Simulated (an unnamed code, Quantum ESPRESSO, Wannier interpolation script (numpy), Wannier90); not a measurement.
# Do two codes agree on the Hall response of NiPt?, part 2 of 2

The same cell of NiPt goes through two programs. Which numbers are robust?

unnamed code, and Quantum ESPRESSO with Wannier90; PBE, plane waves, spinors with spin–orbit coupling; Wannier interpolation.

So far. Step 4 (Berry-phase sums): On the meshes from coarse to fine the spin Hall component z:xy at 300 K reads 1737, 1727 and 1723 (hbar/e) S/cm. The last step changes it by under 1 %, so at the Fermi energy the sum has settled for this model. Step 5 (SCF on spinors, Quantum ESPRESSO): The run ends ferromagnetic, in the typed pattern.

## Step 7: The interface to Wannier90

Level of this step: PBE plane-wave DFT on spinors with spin-orbit coupling, PseudoDojo norm-conserving fully relativistic potentials; Wannier functions (Quantum ESPRESSO).

Overlaps between neighbouring points give spreads and the position operator; the spin matrices serve the spin current.

Contents of pw2wan.in:

```
&inputpp
  outdir = './tmp', prefix = 'w', seedname = 'w'
  write_mmn = .true., write_amn = .true., write_spn = .true., spn_formatted = .true.
/
```

On the command line:

```sh
> OMP_NUM_THREADS=1 mpirun -n 2 pw2wannier90.x -in pw2wan.in > pw2wannier90.out
```

The log of the run:

```text
[excerpt: banner, timings and solver notes left out]
[banner, memory and clock lines left out]
     Reading nscf_save data
     ./tmp/w.save/
     IMPORTANT: XC functional enforced from input :
     Exchange-correlation= PBE
                           (   1   4   3   4   0   0   0)
     Any further DFT definition will be discarded
     Please, verify this is what you really want
     Reading collected, re-writing distributed wavefunctions
      Spin CASE ( non-collinear )
  Wannier mode is: standalone
  -----------------
  *** Reading nnkp
  -----------------
[...]
0.500000    0.500000    0.660221  1  1  1    1.000000
[... cut ...]
  *** Compute  A projections
  Number of local k points =      100
  AMN calculated
  ---------------
  *** Compute  M
  ---------------
  Number of local k points =      100
  MMN calculated
  ------------------
  *** Compute  Spin
  ------------------
  Number of local k points =      100
  SPIN calculated
  *** Orbital terms are not computed
  *** SHC terms are not computed
  ----------------
  *** Write bands
  ----------------
  *** Plot info is not printed
  *** Parity info is not printed
  ------------
  *** Stop pp
  ------------
     Internal routines:
     Internal routines:
```

## Step 8: Wannier90

The subspace is chosen for smoothness across the zone with the frozen states kept; with no localisation steps the functions are the projections of the trial orbitals on that subspace.

Contents of w.win:

```
num_wann = 36
num_bands = 74
exclude_bands = 1-16
dis_win_max = 68.41
dis_froz_max = 24.2
dis_num_iter = 40
dis_conv_tol = 1e-7
dis_mix_ratio = 0.8
num_iter = 0
conv_tol = 1e-6
conv_window = 4
num_print_cycles = 50
guiding_centres = true
spinors = true
spn_formatted = true
write_u_matrices = true
begin projections
f=0.500000,0.500000,0.500000:s;p;d
f=0.000000,0.000000,0.000000:s;p;d
end projections
begin unit_cell_cart
ang
 2.70993979 0.00000000 0.00000000
 0.00000000 2.70993979 0.00000000
 0.00000000 0.00000000 3.57832000
end unit_cell_cart
begin atoms_frac
Ni 0.50000000 0.50000000 0.50000000
Pt 0.00000000 0.00000000 0.00000000
end atoms_frac
mp_grid = 5 5 4
begin kpoints
 0.0000000000 0.0000000000 0.0000000000
 0.0000000000 0.0000000000 0.2500000000
 0.0000000000 0.0000000000 0.5000000000
 ... (the rest of the uniform mesh)
end kpoints
```

On the command line:

```sh
> OMP_NUM_THREADS=1 mpirun -n 2 wannier90.x w > wannier90.out
```

The log of the run:

```text
[excerpt: banners, tables of k-points and intermediate centres left out]
                                    SYSTEM
                                    ------
                              Lattice Vectors (Ang)
                    a_1     2.709940   0.000000   0.000000
                    a_2     0.000000   2.709940   0.000000
                    a_3     0.000000   0.000000   3.578320
                   Unit Cell Volume:      26.27837  (Ang^3)
                        Reciprocal-Space Vectors (Ang^-1)
                    b_1     2.318570   0.000000   0.000000
[...]
 All done: wannier90 exiting
```

Wannier90's subspace iteration was stopped at its cap, which is common practice; the check of the interpolation is the first test of the model.

Numbers from this step:

| Property | Result |
| --- | --- |
| gauge-invariant spread | 22.51 Å² |
| diagonal spread | 2.96e-4 Å² |
| off-diagonal spread | 17.93 Å² |
| total spread | 40.45 Å² |

Interpolated by postw90 (geninterp) along a path through the zone, the model misses the run's bands near the Fermi energy by 28 meV r.m.s. (187 meV at most).

## Step 9: Interpolation on dense meshes

The same sums are made on Wannier90's model.

A script takes Wannier90's subspace and gauge as they are, with no iterations of its own, and reads the exact spin matrices. Pairs of states closer than 0.02 eV are damped in the spin and orbital sums (the key broadening serves the optics alone). Meshes are rounded to multiples of the Wannier mesh, and the results are averaged over the point group, which imposes its zeros and equalities. The key l_leaves_out drops the listed p shells from the orbital operator. Vectors are given as (σ_yz, σ_zx, σ_xy). The axis is that of the majority spin, which the programs print as a positive magnetization (up less down electrons); the magnetic moment of electrons points against their spin, so papers that count along it give the other sign.

Contents of berry.in:

```
seed = w
model = wannier90
reduce_mesh = true
fermi_energy = 21.19954
temperature = 300
threads = 2
electrons = 20
moments = 0.000 -0.000 0.740  -0.000 0.000 0.333
meshes = 20 20 16  45 45 36  65 65 52
outer_window = 11.27 68.41
frozen_window = 11.27 24.2
l_leaves_out = 2 5  # p shells of the metals
broadening = 0.1
plane = -0.5 -0.0 -0.5  1 0 0  0 0 1
plane_points = 61
node_window = 0.2
node_mesh = 14
```

On the command line:

```sh
> python berry.py berry.in
```

The log of the run:

```text
Wannier interpolation of Berry-phase quantities

 bands 74, functions 36, k-points 100 (5 5 4), neighbours 6
 states in the outer window: 66 to 73; frozen: 20 to 24
 subspace: Omega_I = 22.5129 A^2 [...]; least singular value of the projections 1.56e-01; [...]; share on the trial orbitals 0.9830
 total spread 40.4454 A^2
   n      centre (A)                     spread (A^2)
   1    1.3550    1.3550    1.7892     1.4266
   2    1.3550    1.3550    1.7892     1.4337
   3    1.3550    1.3550    1.7892     1.4678
   4    1.3550    1.3550    1.7892     1.4765
   5    1.3550    1.3550    1.7892     1.4503
   6    1.3550    1.3550    1.7892     1.4524
[...]
sums are averaged over 16 operations of the point group (8 with time reversal)
 Fermi level of the model for 20 electrons at 300 K: 21.2028 eV (+3 meV from the typed one)
 model ready after 9 s

 anomalous Hall conductivity at the Fermi level (S/cm)
   mesh            T = 0: yz          zx          xy    |  T: yz          zx          xy       seconds   points summed
   20   20   16          0.0         0.0      1133.7  |         0.0         0.0      1177.4       9.7      6400
   45   45   36          0.0         0.0      1368.8  |         0.0         0.0      1209.0      11.2      7500
   65   65   52          0.0         0.0      1219.5  |         0.0         0.0      1212.7      28.8     19600
 mesh 20 20 16: spin Hall z:xy x:yz y:zx    1732.0    2347.7    2116.1; orbital    1965.9    1577.7    1399.9; Nernst   0.000   0.000  -0.787
 mesh 45 45 36: spin Hall z:xy x:yz y:zx    1693.8    2267.8    2084.8; orbital    2030.0    1553.3    1379.4; Nernst   0.000   0.000  -0.710
 mesh 65 65 52: spin Hall z:xy x:yz y:zx    1681.2    2273.7    2109.4; orbital    2035.5    1499.1    1374.0; Nernst   0.000   0.000  -0.972
 largest part removed by the averaging on the shifted mesh 20 20 16 (noise of model and mesh): ahc 20, shc 103, ohc 101

 at the Fermi level, T = 300 K: states below 20.000, density of states 3.046 /eV a cell
 anomalous Nernst conductivity yz zx xy (A/(m K)):     0.000     0.000    -0.972
 plasma energies xx yy zz (eV):    5.845    5.845    5.160
 spin moment of the model (muB):    0.000    0.000    0.991
 orbital moment about the atoms (muB):   0.0000   0.0000   0.1160
 spin Hall conductivity ((hbar/e) S/cm); rows current, columns field
   x         0.0        0.0        0.0
             0.0        0.0     2273.7
             0.0    -2109.4        0.0
   y         0.0        0.0    -2273.7
             0.0        0.0        0.0
          2109.4        0.0        0.0
   z         0.0     1681.2        0.0
         -1681.2        0.0        0.0
             0.0        0.0        0.0
 orbital (atom-centred) Hall conductivity ((hbar/e) S/cm); rows current, columns field
   x         0.0        0.0        0.0
             0.0        0.0     1499.1
             0.0    -1374.0        0.0
   y         0.0        0.0    -1499.1
             0.0        0.0        0.0
          1374.0        0.0        0.0
   z         0.0     2035.5        0.0
         -2035.5        0.0        0.0
             0.0        0.0        0.0
[...]
curvature map on 61 x 61 points: largest |Omega| x y z (A^2)     1008.8        0.0      578.1

 touching points of neighbouring bands within 0.2 eV: 40 found (12 s; the search isn't exhaustive)
    k (fractional)              lower band  E-EF (eV)  Chern number
  -0.1247   0.3626   0.0000       21       0.046 line or unresolved
   0.3626  -0.1247   0.0000       21       0.046 line or unresolved
   0.0845  -0.3467   0.0000       21      -0.043 line or unresolved
  -0.3467   0.0845   0.0000       21      -0.043 line or unresolved
  -0.4840   0.0000   0.4243       18      -0.171       -1
   0.0000  -0.4840   0.4243       18      -0.171       -1
   0.4999   0.5000   0.1020       16      -0.004       +2
   0.0000   0.2563   0.4440       21      -0.017       +1
   0.2563   0.0000   0.4440       21      -0.017       +1
   0.0213  -0.4734  -0.5000       20       0.055 line or unresolved
  -0.4734   0.0213  -0.5000       20       0.055 line or unresolved
  -0.3253  -0.3568   0.0000       19      -0.159 line or unresolved
  -0.0601  -0.3386   0.0000       21      -0.086 line or unresolved
  -0.3386  -0.0601   0.0000       21      -0.086 line or unresolved
  -0.5000   0.0000  -0.2862       20       0.127       +1
   0.0000  -0.5000  -0.2862       20       0.127       +1
  -0.3292   0.0009   0.0000       21      -0.136 line or unresolved
   0.0009  -0.3292   0.0000       21      -0.136 line or unresolved
   0.0048   0.2490   0.5000       23       0.170 line or unresolved
   0.2490   0.0048   0.5000       23       0.170 line or unresolved
   0.3682   0.3802   0.0000       20       0.125 line or unresolved
  -0.3318   0.4334   0.0000       18       0.002 line or unresolved
   0.4334  -0.3318   0.0000       18       0.002 line or unresolved
  -0.4840   0.0000  -0.4243       18      -0.171       +1
   0.0000  -0.4840  -0.4243       18      -0.171       +1
   0.5000   0.0000   0.2862       20       0.127       -1
   0.0000   0.5000   0.2862       20       0.127       -1
   0.0287   0.3315   0.0000       21      -0.124 line or unresolved
   0.3315   0.0287   0.0000       21      -0.124 line or unresolved
   0.3729   0.1492   0.0000       21       0.108 line or unresolved
   0.1492   0.3729   0.0000       21       0.108 line or unresolved
   0.3442  -0.0776   0.0000       21      -0.056 line or unresolved
  -0.0776   0.3442   0.0000       21      -0.056 line or unresolved
   0.0539   0.3369   0.0000       21      -0.095 line or unresolved
   0.3369   0.0539   0.0000       21      -0.095 line or unresolved
   0.0000   0.5000  -0.4679       19      -0.089       +1
   0.5000   0.0000  -0.4679       19      -0.089       +1
   0.0000   0.0000  -0.2635       22       0.099       -1
  -0.2142   0.0175  -0.4328       21      -0.134 line or unresolved
   0.0175  -0.2142  -0.4328       21      -0.134 line or unresolved

 done after 77 s
```

It took 78 s on 2 threads; peak memory 0.45 GiB.

The model follows the run's bands within 1.5 eV of the Fermi energy to 28 meV r.m.s. and 187 meV at worst, inside the 50 and 400 meV that were set as limits.

On the meshes from coarse to fine the Hall conductivity along the spin axis at 300 K reads 1177, 1209 and 1213 S/cm. The last step changes it by under 1 %, so at the Fermi energy the sum has settled for this model.

On the meshes from coarse to fine the spin Hall component z:xy at 300 K reads 1732, 1694 and 1681 (hbar/e) S/cm. The last step changes it by under 1 %, so at the Fermi energy the sum has settled for this model.

## Step 10: Side by side

Potentials: norm-conserving in the unnamed code, norm-conserving in Quantum ESPRESSO (the same PseudoDojo files). Cutoffs 1070 and 1129.3 eV, self-consistent meshes 8×8×6 and 8×8×6, smearing 0.05 and 0.05 eV.

| quantity | unnamed code | Quantum ESPRESSO |
| --- | --- | --- |
| Hall conductivity along the spin axis (S/cm) | 1217 | 1213 |
| spin Hall conductivity ((hbar/e) S/cm) | 1723 | 1681 |
| miss along the path near the Fermi energy, r.m.s. (eV) | 0.01914 | 0.0284 |

The runs together. Table of anomalous Hall conductivity by shift of the Fermi energy, zero at the neutral filling:

| shift of the Fermi energy (eV) | unnamed code (S/cm) | Quantum ESPRESSO (S/cm) |
| --- | --- | --- |
| -1.50 | 345 | 262 |
| -1.35 | -311 | -340 |
| -1.20 | -58.2 | 43.9 |
| -1.05 | -198 | -221 |
| -0.95 | -1142 | -1120 |
| -0.80 | -2587 | -2642 |
| -0.65 | -3314 | -3271 |
| -0.50 | -2285 | -2264 |
| -0.35 | -1495 | -1483 |
| -0.20 | -244 | -118 |
| -0.05 | 1090 | 1103 |
| 0.00 | 1217 | 1213 |
| 0.05 | 1271 | 1250 |
| 0.20 | 1729 | 1729 |
| 0.35 | 1500 | 1525 |
| 0.50 | 959 | 984 |
| 0.65 | 489 | 509 |
| 0.80 | 289 | 294 |
| 0.95 | 208 | 198 |
| 1.05 | 184 | 175 |
| 1.20 | 153 | 148 |
| 1.35 | 136 | 137 |
| 1.50 | 143 | 148 |

## Step 11: A check by hand

The volume an atom is 13.14 Å³, and its cube root, d = 2.36 Å, serves as a length scale. One conductance quantum over that length gives (e²/h)/d = 3.874×10⁻⁵ S / 2.36×10⁻⁸ cm = 1642 S/cm. The computed 1213 S/cm is 0.74 of that. For a sample with a resistivity of 50 μΩ cm (σ = 2×10⁴ S/cm, a value assumed for the example) the Hall angle would be 1213/20000 = 6.1 %.

## Step 12: Results

```json
{"Hall conductivity along the spin axis, the unnamed code": "1217 S/cm", "Hall conductivity along the spin axis, Quantum ESPRESSO": "1213 S/cm", "spin Hall conductivity, the unnamed code": "1723 (hbar/e) S/cm", "spin Hall conductivity, Quantum ESPRESSO": "1681 (hbar/e) S/cm"}
```

The Hall conductivities, 1217 and 1213, differ by 0.33 % of the larger. The spin Hall conductivities, 1723 and 1681, differ by 2.4 % of the larger. A shift of the Fermi energy by ±0.1 eV moves the largest component of the unnamed-code model between 759 and 1419 S/cm, so doping, disorder or another functional can change it much. Leaving out the off-diagonal position elements (the tight-binding limit) moves the Hall vector by 0.21 %. Over the scan the two curves (xy) lie furthest apart at a shift of -0.15 eV (260 against 422), which is 4.9 % of the larger curve's peak. Both models are summed by one script on like meshes, so this tests the states and the Wannier functions, not the sum. The spin operators differ too: projected for the unnamed code, exact for Quantum ESPRESSO. postw90, at 0 K, on coarse meshes and at the typed Fermi energy, gives a Hall vector of (0, 0, 854) S/cm on 15×15×12 and a spin Hall component z:xy of 1407 on 15×15×12; sums at 0 K on such meshes scatter, so these are rough checks. The self-consistent runs give net moments of 1.04 and 1.04 μB a cell. In the results only the spin Hall component with the spin along the moments is given; where spin–orbit splittings are small, it also hangs on the damping of close pairs (0.02 eV here). Only the intrinsic part is computed; wherever there are carriers, scattering adds side-jump and skew parts of either sign. The typed magnetic state was kept; it was not shown to be the lowest, and a real sample may order otherwise. The cell comes from a database of computed structures and need not be a phase that has been made.

[Logs and program files are shortened in this print: banners, set-up blocks, solver, clock and traceback lines can be left out without a mark of their own.]

[Logs are printed without paths, hosts, clocks, repeated set-up lines and the standing remarks that a program may print on its own settings, such as how far it seeks lower states.]

[Hosts, paths, dates, database ids (printed as entryN), source tags and the programs' standing remarks are cut or masked in the printed files.]

[Where a cell is said to come from a database of computed structures, the database is the Materials Project.]

[Lattice constants of own cells that a recipe calls measured were typed without a cited source.]

[This study's Quantum ESPRESSO runs used version 7.5.]
